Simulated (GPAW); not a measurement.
# MgTe (F-43m): refractive index against wavelength

The refractive index of MgTe (F-43m) below the direct gap (2.43 eV on the mesh) is read from one computed spectrum, n = √(Re ε).

Symmetry: F-43m, No. 216, cubic system. Conventional cell: a = 6.464 Å, b = 6.464 Å, c = 6.464 Å, α = 90.00°, β = 90.00°, γ = 90.00°. Around Te on site d lie 4 Mg at 2.80 Å. Mg on site a is surrounded by 4 Te at 2.80 Å.

Method: GPAW 26.7.0, PBE, RPA, k-mesh 9×9×9, local fields up to 60 eV, Lorentzian half width 0.15 eV.

Launch of the response step: `OMP_NUM_THREADS=1 python df.py`. The run took 1.9 min, its band step included, on 1 thread of Arm Neoverse V2 (shared host).

| wavelength (nm) | photon energy E (eV) | n |
| --- | --- | --- |
| 3000 | 0.413 | 2.2295 |
| 2000 | 0.620 | 2.2374 |
| 1550 | 0.800 | 2.2472 |
| 1310 | 0.946 | 2.2572 |
| 1064 | 1.165 | ? |
| 850 | 1.459 | 2.3098 |

In the single-oscillator model n² − 1 = E₀E_d/(E₀² − E²), so 1/(n² − 1) = E₀/E_d − E²/(E₀E_d) is linear in E².

Working, on the rows shown:

| x = E² (eV²) | y = 1/(n² − 1) |
| --- | --- |
| 0.170801 | 0.251847 |
| 0.384302 | 0.249628 |
| 0.639837 | 0.246919 |
| 0.895757 | 0.244203 |
| 2.12762 | 0.230671 |

Means: x̄ = 0.84366, ȳ = 0.24465. Σ(x − x̄)(y − ȳ) = -0.02556, Σ(x − x̄)² = 2.357. Slope = -0.02556 / 2.357 = -0.01085; intercept = ȳ − slope · x̄ = 0.25381. Turned back into n, the line misses the rows shown by at most 0.00043.

Task: Fill in the last column of the withheld row.

Result: At x = 1.3578 the line gives y = 0.23908, that is 2.2766. The run gave 2.2761, so the interpolation is off by 0.00047, 0.6 % of the range in the table.

Refitted with all rows, the slope is -0.01083 and the intercept 0.25381. These give E₀ = √(intercept/−slope) = 4.84 eV and E_d = E₀/intercept = 19.1 eV; E₀ is 2.0 times the direct gap. The electronic limit at long wavelengths, without lattice vibrations, is n = √(1 + 1/intercept) = 2.223. Excitons are left out; PBE gaps are as a rule too small. The values come from a sum over the points of one k-mesh and carry its error, which grows as the direct gap shrinks. Spin-orbit coupling is left out.
